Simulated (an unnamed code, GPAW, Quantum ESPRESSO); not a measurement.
# Bilayer ZnCl2: surface electronic structure, part 6 of 8

Wanted: the bands by layer, the work function or ionisation potential, and valence spectra of bilayer ZnCl2.

unnamed code, Quantum ESPRESSO 7.5 and GPAW 26.7.0; DFT, LDA, plane-wave PAW, default files, scalar-relativistic (the session's first sound run).

So far. Step 4 (Layer-resolved bands, DOS and potential): The largest force component on a free atom is 0.076 eV/Å. The relaxation held a dispersion term that this run leaves out, so the two needn't agree; the term doesn't enter the levels.

### Step 9. The same cell in GPAW

This step: DFT, LDA, PAW datasets of GPAW, plane waves, scalar-relativistic (GPAW 26.7.0).

GPAW, with its own PAW datasets and plane waves, is a further check on the main run's cell.

Input file run.py:

```python
import json
import numpy as np
from ase import Atoms
from ase.parallel import paropen
from gpaw import GPAW, PW, FermiDirac, Mixer, MixerDif, setup_paths

atoms = Atoms(['Cl', 'Zn', 'Cl', 'Cl', 'Zn', 'Cl'],
              cell=[[3.534808, 0.0, 0.0], [0.0, 3.504112, 0.0], [0.0, 0.0, 23.0025]],
              scaled_positions=[[0.0, 0.5, 0.667257], [-0.0, 0.0, 0.607311], [0.5, -0.0, 0.548536], [-0.0, 0.5, 0.451464], [0.5, 0.5, 0.392689], [0.5, -0.0, 0.332743]],
              pbc=(True, True, True))
params = dict(mode=PW(420),
              xc='LDA',
              kpts={'size': (8, 8, 1), 'gamma': True},
              occupations=FermiDirac(0.02),
              nbands=-9,
              maxiter=200,
              txt='gs.txt',
              mixer=Mixer(0.05, 8, 80))
atoms.calc = calc = GPAW(**params)
atoms.get_potential_energy()
ef = calc.get_fermi_level()
nk, ns = len(calc.get_ibz_k_points()), calc.get_number_of_spins()
out = dict(free=atoms.get_potential_energy(force_consistent=True), ef=ef, nel=calc.get_number_of_electrons(), cell=atoms.cell[:], frac=atoms.get_scaled_positions(wrap=False),
           eig=[[calc.get_eigenvalues(k, s) for k in range(nk)] for s in range(ns)], forces=atoms.get_forces(apply_constraint=False))
out['v'] = calc.get_electrostatic_potential().mean(axis=(0, 1))
out['site_potential'] = calc.get_atomic_electrostatic_potentials()
dos = calc.dos(shift_fermi_level=False)
e = ef + np.arange(-30, 12, 0.05)
out['e'], out['dos'] = e - ef, dos.raw_dos(e, width=0.12)
kpts = [[0.5, 0.5, 0.0], [0.475, 0.475, 0.0], [0.45, 0.45, 0.0], [0.425, 0.425, 0.0], ..., [0.5, 0.464286, 0.0]]  # list cut here
bands = calc.fixed_density(kpts=kpts, symmetry='off', txt='bands.txt', convergence={'bands': -2})
out['band_e'] = [[bands.get_eigenvalues(k, s) for k in range(len(kpts))] for s in range(ns)]
bands.write('bands.gpw', mode='all')
with paropen('out.json', 'w') as f:
    json.dump(out, f, default=lambda a: a.tolist())
```

Started as:

```console
$ OMP_NUM_THREADS=1 mpirun -n 4 gpaw python run.py > run.log
```

The log of the run:

```text
__  _  _
 | _ |_)|_||  |
 |__||  | ||/\| - 26.7.0

units:  Angstrom and eV
cores:  4
OpenMP: True

Versions:

Paths:

Git-hashes:

OMP_NUM_THREADS: 1

Environment variables:
  GPAW_CPUPY:          False
  GPAW_DEBUG:          False
  GPAW_MPI_BACKEND:    cgpaw
  GPAW_MPI_OPTIONS:    None
  GPAW_NO_C_EXTENSION: False
  GPAW_NO_GPU_MPI:     False
  GPAW_TRACE:          False
  GPAW_USE_GPUS:       False

Input parameters:
  mode=PW(ecut=420.0),
  kpts=MonkhorstPack(size=(8, 8, 1), gamma=True),
  maxiter=200,
  mixer=Pulay(name='pulay', nmaxold=8, beta=0.05, weight=80, sigma=0.015, g_ss=None),
  nbands=-9,
  occupations=Occupations(name='fermi-dirac', width=0.02, fixmagmom=False),
  xc=XC(name='LDA')

Diagonalizing LCAO Hamiltonian
Converting LCAO to pw mode
   .--------.
  /|        |
 * |        |
 | |        |
 | |        |
 | |        |
 | |        |
 | |        |
 | |        |
 | |        |
 |Cl        |
 | |        |
 | |        |
 Zn|        |
 | |        |
 | | Cl     |
 |Cl        |
 | |        |
 | |   Zn   |
 | |        |
 | |        |
 | | Cl     |
 | |        |
 | |        |
 | |        |
 | |        |
 | |        |
 | |        |
 | .--------.
 |/        /
 *--------*

Atoms  # Å, Bohr magnetons
|   | symbol |        x |        y |         z |    initial magnetic moments |
|---|--------|----------|----------|-----------|-----------------------------|
| 0 |     Cl | 0.000000 | 1.752056 | 15.348579 | ( 0.0000,  0.0000,  0.0000) |
| 1 |     Zn | 0.000000 | 0.000000 | 13.969671 | ( 0.0000,  0.0000,  0.0000) |
| 2 |     Cl | 1.767404 | 0.000000 | 12.617699 | ( 0.0000,  0.0000,  0.0000) |
| 3 |     Cl | 0.000000 | 1.752056 | 10.384801 | ( 0.0000,  0.0000,  0.0000) |
| 4 |     Zn | 1.767404 | 1.752056 |  9.032829 | ( 0.0000,  0.0000,  0.0000) |
| 5 |     Cl | 1.767404 | 0.000000 |  7.653921 | ( 0.0000,  0.0000,  0.0000) |

Unit cell  # Å
| periodic |        x |        y |         z |   lengths |    angles |
|----------|----------|----------|-----------|-----------|-----------|
|      yes | 3.534808 | 0.000000 |  0.000000 |  3.534808 | 90.000000 |
|      yes | 0.000000 | 3.504112 |  0.000000 |  3.504112 | 90.000000 |
|      yes | 0.000000 | 0.000000 | 23.002500 | 23.002500 | 90.000000 |

Number of symmetries: 4
Symmetry operations  # r_c * U_cc + t_c -> r_c
|   | kind |            matrix            |
|---|------|------------------------------|
| 0 |  E   |  1, 0, 0,  0, 1, 0,  0, 0, 1 |
| 1 |  σ   |  1, 0, 0,  0,-1, 0,  0, 0, 1 |
| 2 |  σ   | -1, 0, 0,  0, 1, 0,  0, 0, 1 |
| 3 |  C2  | -1, 0, 0,  0,-1, 0,  0, 0, 1 |

BZ-sampling:
  Number of BZ points: 64
  Number of IBZ points: 25

  Monkhorst-Pack size: [8, 8, 1]
  Monkhorst-Pack shift: [0.0625, 0.0625, 0.0]

K-points  # in reciprocal-cell coordinates
|     |                                coordinates |     weight |
|-----|--------------------------------------------|------------|
|   0 | (  0.00000000,   0.00000000,   0.00000000) | 0.01562500 |
|   1 | (  0.00000000,   0.12500000,   0.00000000) | 0.03125000 |
|   2 | (  0.00000000,   0.25000000,   0.00000000) | 0.03125000 |
|   3 | (  0.00000000,   0.37500000,   0.00000000) | 0.03125000 |
|   4 | (  0.00000000,   0.50000000,   0.00000000) | 0.01562500 |
|   5 | (  0.12500000,   0.00000000,   0.00000000) | 0.03125000 |
|   6 | (  0.12500000,   0.12500000,   0.00000000) | 0.06250000 |
|   7 | (  0.12500000,   0.25000000,   0.00000000) | 0.06250000 |
|   8 | (  0.12500000,   0.37500000,   0.00000000) | 0.06250000 |
|   9 | (  0.12500000,   0.50000000,   0.00000000) | 0.03125000 |
| ... |                                            |            |
|  24 | (  0.50000000,   0.50000000,   0.00000000) | 0.01562500 |

Plane wave coefficients: 5624
Cutoff: 420.0 eV

Spin-components: 1 (collinear spins)
Bands:           35
Projectors:      32
Spin-degeneracy: 2
Datatype:        complex128

  Storage: CPU
  Wave functions: 77_966_000 bytes (19_491_500 per core)
  Projectors: 57_917_600 bytes (14_479_400 per core)

Parallelization:
  kpt:    4
  domain: 1
  band:   1

Density:
  Valence electrons: 52.0
  Components: 1
  Grid points: [ 18  18 112]
  Charge: 0.0  # |e|

Potential:
  Grid points: [ 18  18 112]

species:
  Cl:
    name:    Chlorine
    Z:       17.0
    valence: 7
    core:    10
    charge:  0.0  # [|e|]
    file:    Cl.LDA.gz
    compensation charges:
      type: gauss
      rc: 0.25  # [Å]
      lmax: 2
    cutoffs:
      filter: 1.40  # [Å]
      core: 1.49  # [Å]
    projectors
    | kind |    occ | energy [eV] | rcut [Å] |
    |------|--------|-------------|----------|
    |   3s |  2.000 |     -20.688 |    0.794 |
    |   3p |  5.000 |      -8.701 |    0.794 |
    |    s |        |       6.523 |    0.794 |
    |    p |        |      18.511 |    0.794 |
    |    d |        |       0.000 |    0.794 |

    Using partial waves for Cl as LCAO basis

  Zn:
    name:    Zinc
    Z:       30.0
    valence: 12
    core:    18
    charge:  0.0  # [|e|]
    file:    Zn.LDA.gz
    compensation charges:
      type: gauss
      rc: 0.37  # [Å]
      lmax: 2
    cutoffs:
      filter: 2.14  # [Å]
      core: 2.28  # [Å]
    projectors
    | kind |    occ | energy [eV] | rcut [Å] |
    |------|--------|-------------|----------|
    |   4s |  2.000 |      -6.218 |    1.286 |
    |   4p |  0.000 |      -1.230 |    1.270 |
    |   3d | 10.000 |     -10.426 |    1.180 |
    |    s |        |      20.994 |    1.286 |
    |    p |        |      25.981 |    1.270 |
    |    d |        |      16.786 |    1.180 |

    Using partial waves for Zn as LCAO basis

Reference energy: -147652.321941  # eV

eigensolver:
  PPCG
  Converge bands: occupied
  niter=2

density mixing:
  Pulay-Mixer
  Linear mixing parameters: 0.05
  Old densities: 8
  Fourier metric: weight=80, sigma=0.015

occupation numbers:
  Fermi-Dirac:
    width: 0.0200  # eV

poisson solver:
  ecut: 3360.0  # eV

xc functional:
  name: None

convergence criteria:
- Maximum [total energy] change in last 3 cyles: 0.0005 eV / valence electron
- Maximum integral of absolute [dens]ity change: 0.0001 electrons / valence electron
- Maximum integral of absolute [eigenst]ate change: 4e-08 eV^2 / valence electron
maximum number of iterations: 200

SCF iterations
|iter     |      energy | eigst |  dens |
|---------|-------------|-------|-------|
|iter:   1|  -20.151699 | +0.28 |       |
|iter:   2|  -20.043956 | -1.01 | -1.29 |
|iter:   3|  -19.496057 | -1.39 | -1.33 |
|iter:   4|  -19.449871 | -1.76 | -1.55 |
|iter:   5|  -19.392717 | -2.29 | -1.68 |
|iter:   6|  -19.393074 | -3.25 | -2.10 |
|iter:   7|  -19.389239c| -3.34 | -2.19 |
|iter:   8|  -19.389422c| -4.36 | -2.83 |
|iter:   9|  -19.388963c| -4.42 | -2.83 |
|iter:  10|  -19.388924c| -5.58 | -3.19 |
|iter:  11|  -19.388888c| -5.07 | -3.20 |
|iter:  12|  -19.388885c| -6.16 | -3.79 |
|iter:  13|  -19.388884c| -6.43 | -3.93 |
|iter:  14|  -19.388884c| -7.05 | -4.35c|
|iter:  15|  -19.388884c| -8.08c| -4.44c|

Converged in 15 steps
Energy contributions relative to reference atoms: (reference = -147652.321941)

Energy contributions:
  Kinetic:          36.908962
  Coulomb:         -31.405863
  Zero:             -0.102344
  External:          0.000000
  Xc:              -24.789639
  Entropy:          -0.000000
  Spinorbit:         0.000000
  ----------------------------
  Free energy:     -19.388884
  Extrapolated:    -19.388884

dipole moment: (-33.165338, -32.877332, 0.000054)  # |e|*Ang

Fermi level: -1.318
Eigenvalues  # (at kpt = [0.000, 0.000, 0.000])
| band index |      eig [eV] | occ [0-2] |
|------------|---------------|-----------|
|          0 |       -18.130 |     2.000 |
|        ... |               |           |
|         18 |        -4.911 |     2.000 |
|         19 |        -4.879 |     2.000 |
|         20 |        -4.750 |     2.000 |
|         21 |        -4.079 |     2.000 |
|         22 |        -3.925 |     2.000 |
|         23 |        -3.803 |     2.000 |
|         24 |        -3.599 |     2.000 |
|         25 |        -3.480 |     2.000 |
|         26 |         0.488 |     0.000 |
|         27 |         1.288 |     0.000 |
|         28 |         2.018 |     0.000 |
|         29 |         2.431 |     0.000 |
|         30 |         3.737 |     0.000 |
|         31 |         3.889 |     0.000 |
|         32 |         4.924 |     0.000 |
|         33 |         6.060 |     0.000 |
|         34 |         6.486 |     0.000 |

Gap: 3.968 eV
Transition (v -> c):
  (s=0, k=0, n=25, [0.00, 0.00, 0.00]) -> (s=0, k=0, n=26, [0.00, 0.00, 0.00])
No difference between direct/indirect transitions

Forces  # eV/Ang
|       x |       y |        z |
|---------|---------|----------|
| 0.00000 | 0.00000 |  0.03241 |  # Cl   0
| 0.00000 | 0.00000 |  0.06949 |  # Zn   1
| 0.00000 | 0.00000 |  0.06514 |  # Cl   2
| 0.00000 | 0.00000 | -0.06513 |  # Cl   3
| 0.00000 | 0.00000 | -0.06950 |  # Zn   4
| 0.00000 | 0.00000 | -0.03243 |  # Cl   5

  Init:     1.628  # ╸
  Forces:   0.159  #

Max RSS: 338.578  # MiB
```

Hardware: 4 MPI ranks of Intel Xeon 6975P-C (Granite Rapids), shared host.

This step gave:

```
free energy                                                         : -19.39 eV
Fermi energy                                                        : -1.318 eV
gap on the k-mesh                                                   : 3.968 eV
ionisation potential, upper face                                    : 7.570 eV
upper vacuum level less the lowest empty level (Kohn–Sham affinity) : 3.601 eV
ionisation potential, lower face                                    : 7.570 eV
```

A(k,E), total over k along the path and E. Zero: valence-band maximum.

Values in eV⁻¹, 12 rows by 16 columns, each cell a mean:
```
3.6 3.5 2.4 1.3 0.9 1.4 0.9 1.2 1.3 0.4 0.3 0.2 0.8 2.6 3.5 3.6
1.3 0.7 0.3 0.7 1.5 1.3 1.5 1.2 1.2 1.6 1.6 1.6 1.1 0.4 0.5 1.3
0.1 0.1 0.1 0.1 0.2 1.0 1.3 1.3 0.7 0.2 0.2 0.1 0.1 0.1 0.1 0.1
0.1 0.1 0.1 0.1 0.1 0.1 0.2 0.2 0.1 0.1 0.1 0.1 0.1 0.1 0.1 0.1
0.1 0.1 0.1 0.1 0.1 0.1 0.1 0.1 0.1 0.1 0.1 0.1 0.1 0.1 0.1 0.1
0.1 0.1 0.1 0.1 0.1 0.2 0.2 0.2 0.2 0.1 0.1 0.1 0.1 0.1 0.1 0.1
0.1 0.2 0.2 0.5 1.2 2.1 2.6 2.4 1.8 1.4 1.3 1.2 0.5 0.2 0.2 0.1
0.9 1.9 3.0 3.9 4.0 3.5 3.6 3.8 4.5 4.5 4.3 4.3 4.4 3.3 1.8 0.9
6.0 4.8 3.6 3.0 3.3 3.3 2.9 2.9 2.1 1.8 1.8 1.8 2.5 3.6 4.8 6.1
2.2 2.3 2.4 2.0 1.2 1.1 1.2 1.1 1.3 1.6 1.8 1.8 1.9 2.2 2.5 2.2
2.0 2.1 2.1 2.0 1.7 1.3 1.1 1.2 1.7 1.8 1.1 0.8 0.8 1.3 1.8 1.9
6.6 6.4 6.1 5.7 5.3 4.9 4.6 4.7 5.1 5.7 6.8 7.3 7.3 7.0 6.6 6.6
```
Columns: k along the path (Å⁻¹) from 0 to 3.05; rows upwards: E (eV) from -5.54 to 6.88.

Peaks of A(k,E) at the labelled points: for each region the eleven nearest the zero at most, each over 6 % of that point's highest, and the highest may be left out; weight and spread sum the levels within three half widths or 0.3 eV, so near peaks share levels. Peaks of the spectral function, the first 40 of 72 rows:

| point | weight on | E (eV) | A (1/eV) | weight near the peak | rms spread of levels (eV) |
| --- | --- | --- | --- | --- | --- |
| M | total | -5.48 | 10.06 | 10 | 0.233 |
| M | total | -5.12 | 10.17 | 8 | 0.183 |
| M | total | -4.38 | 4.909 | 2 | 0 |
| M | total | -3.06 | 4.679 | 2 | 0 |
| M | total | -1.88 | 10.43 | 8 | 0.203 |
| M | total | 5.86 | 5.419 | 4 | 0.135 |
| M | total | 6.08 | 5.504 | 4 | 0.135 |
| M | total | 6.74 | 4.59 | 2 | 0 |
| M | top | -5.48 | 3.856 | 3.635 | 0.223 |
| M | top | -5.14 | 3.762 | 3.097 | 0.184 |
| M | top | -4.38 | 1.764 | 0.72 | 0 |
| M | top | -3.06 | 1.304 | 0.549 | 0 |
| M | top | -1.88 | 3.427 | 2.44 | 0.19 |
| M | top | 5.86 | 1.755 | 1.359 | 0.134 |
| M | top | 6.1 | 1.966 | 1.359 | 0.134 |
| M | top | 6.74 | 1.613 | 0.703 | 0 |
| M | middle | -5.12 | 2.646 | 1.807 | 0.177 |
| M | middle | -4.38 | 1.382 | 0.56 | 0 |
| M | middle | -3.06 | 2.071 | 0.901 | 0 |
| M | middle | -2.14 | 3.084 | 2.335 | 0.139 |
| M | middle | -1.88 | 3.579 | 3.121 | 0.219 |
| M | middle | -1.62 | 2.455 | 2.048 | 0.143 |
| M | middle | 5.84 | 1.915 | 1.281 | 0.133 |
| M | middle | 6.08 | 1.584 | 1.281 | 0.133 |
| M | middle | 6.74 | 1.363 | 0.593 | 0 |
| Γ | total | -5.1 | 5.634 | 5 | 0.205 |
| Γ | total | -3.64 | 2.602 | 2 | 0.2 |
| Γ | total | -3.26 | 2.594 | 2 | 0.2 |
| Γ | total | -1.4 | 6.511 | 5 | 0.182 |
| Γ | total | -0.4 | 5.38 | 5 | 0.216 |
| Γ | total | -0.12 | 4.895 | 4 | 0.173 |
| Γ | total | 3.96 | 2.262 | 1 | 0 |
| Γ | total | 4.76 | 2.353 | 1 | 0 |
| Γ | total | 5.5 | 2.531 | 2 | 0.207 |
| Γ | total | 5.9 | 2.496 | 2 | 0.207 |
| Γ | top | -5.08 | 2.567 | 2.246 | 0.21 |
| Γ | top | -3.64 | 0.825 | 0.657 | 0.2 |
| Γ | top | -3.26 | 0.891 | 0.657 | 0.2 |
| Γ | top | -1.4 | 2.026 | 1.419 | 0.171 |
| Γ | top | -0.34 | 1.692 | 1.411 | 0.196 |

The planar mean, electrostatic potential oscillates, so the rows of the table below give means over windows of 1 Å about each position, cut where the curve ends. Its maxima inside the range that stand out by 2 % of the span (Å: eV): 8.3: -0.221, 9.7: -0.502, 11.5: 5.91, 13.3: -0.502, 14.7: -0.221. Its minima: 7.7: -9.81, 9.0: -4.59, 10.4: -10.1, 12.6: -10.1, 14.0: -4.59, 15.3: -9.81.

From the valence-band maximum. Table of planar mean, electrostatic potential by z; means over each step:

z (Å), planar mean, electrostatic potential (eV) and a bar from the least value:
```
        0        7.6 ##############################
        1        7.6 ##############################
        2        7.6 ##############################
        3        7.6 ##############################
        4        7.6 ##############################
        5        7.6 ##############################
        6        7.4 #############################
        7        2.1 ################
        8       -4.6 
        9       -3.0 ####
       10       -4.6 
       11        1.2 ##############
       12        1.2 ##############
       13       -4.6 
       14       -3.0 ####
       15       -4.6 
       16        2.0 ################
       17        7.4 #############################
       18        7.6 ##############################
       19        7.6 ##############################
       20        7.6 ##############################
       21        7.6 ##############################
       22        7.6 ##############################
```

The DOS has structure finer than the step of the table below, so its rows give means over 0.5 eV, whole bins alone (the curve runs from -15.9 to 7.91 eV). Peaks (eV: height): -13.69: 15.9, -5.69: 26.2, -5.19: 28.0, -1.39: 10.1, 6.11: 6.06, 7.31: 7.07.

DOS against E, zero at the valence-band maximum; means over each step:

E (eV), DOS (states/eV/cell) and a bar:
```
    -15.5        0.0 
    -15.0        0.0 
    -14.5        1.7 ##
    -14.0        8.6 ############
    -13.5        5.7 ########
    -13.0        0.0 
    -12.5        0.0 
    -12.0        0.0 
    -11.5        0.0 
    -11.0        0.0 
    -10.5        0.0 
    -10.0        0.0 
     -9.5        0.0 
     -9.0        0.0 
     -8.5        0.0 
     -8.0        0.0 
     -7.5        0.0 
     -7.0        0.0 
     -6.5        0.0 
     -6.0        6.1 ########
     -5.5       21.7 ##############################
     -5.0       12.8 ##################
     -4.5        3.1 ####
     -4.0        2.7 ####
     -3.5        2.2 ###
     -3.0        4.6 ######
     -2.5        3.5 #####
     -2.0        5.8 ########
     -1.5        9.3 #############
     -1.0        8.7 ############
     -0.5        6.0 ########
      0.0        1.5 ##
      0.5        0.0 
      1.0        0.0 
      1.5        0.0 
      2.0        0.0 
      2.5        0.0 
      3.0        0.0 
      3.5        0.0 
      4.0        0.1 
      4.5        0.4 #
      5.0        1.2 ##
      5.5        2.7 ####
      6.0        4.2 ######
      6.5        1.7 ##
      7.0        4.2 ######
      7.5        5.9 ########
```

Levels are drawn here with a half width of 0.15 eV, so heights of A(k,E) don't compare between steps with other widths.

[end of part 6 of 8]

[Logs are printed without paths, hosts, clocks, repeated set-up lines and the standing remarks that a program may print on its own settings, such as how far it seeks lower states.]

[Hosts, paths, dates, database ids (printed as entryN), source tags and the programs' standing remarks are cut or masked in the printed files.]

[Maps of the electrostatic potential energy from the unnamed code leave out the sawtooth potential of an applied field or a dipole correction, so their vacuum need not be flat; work functions include it.]
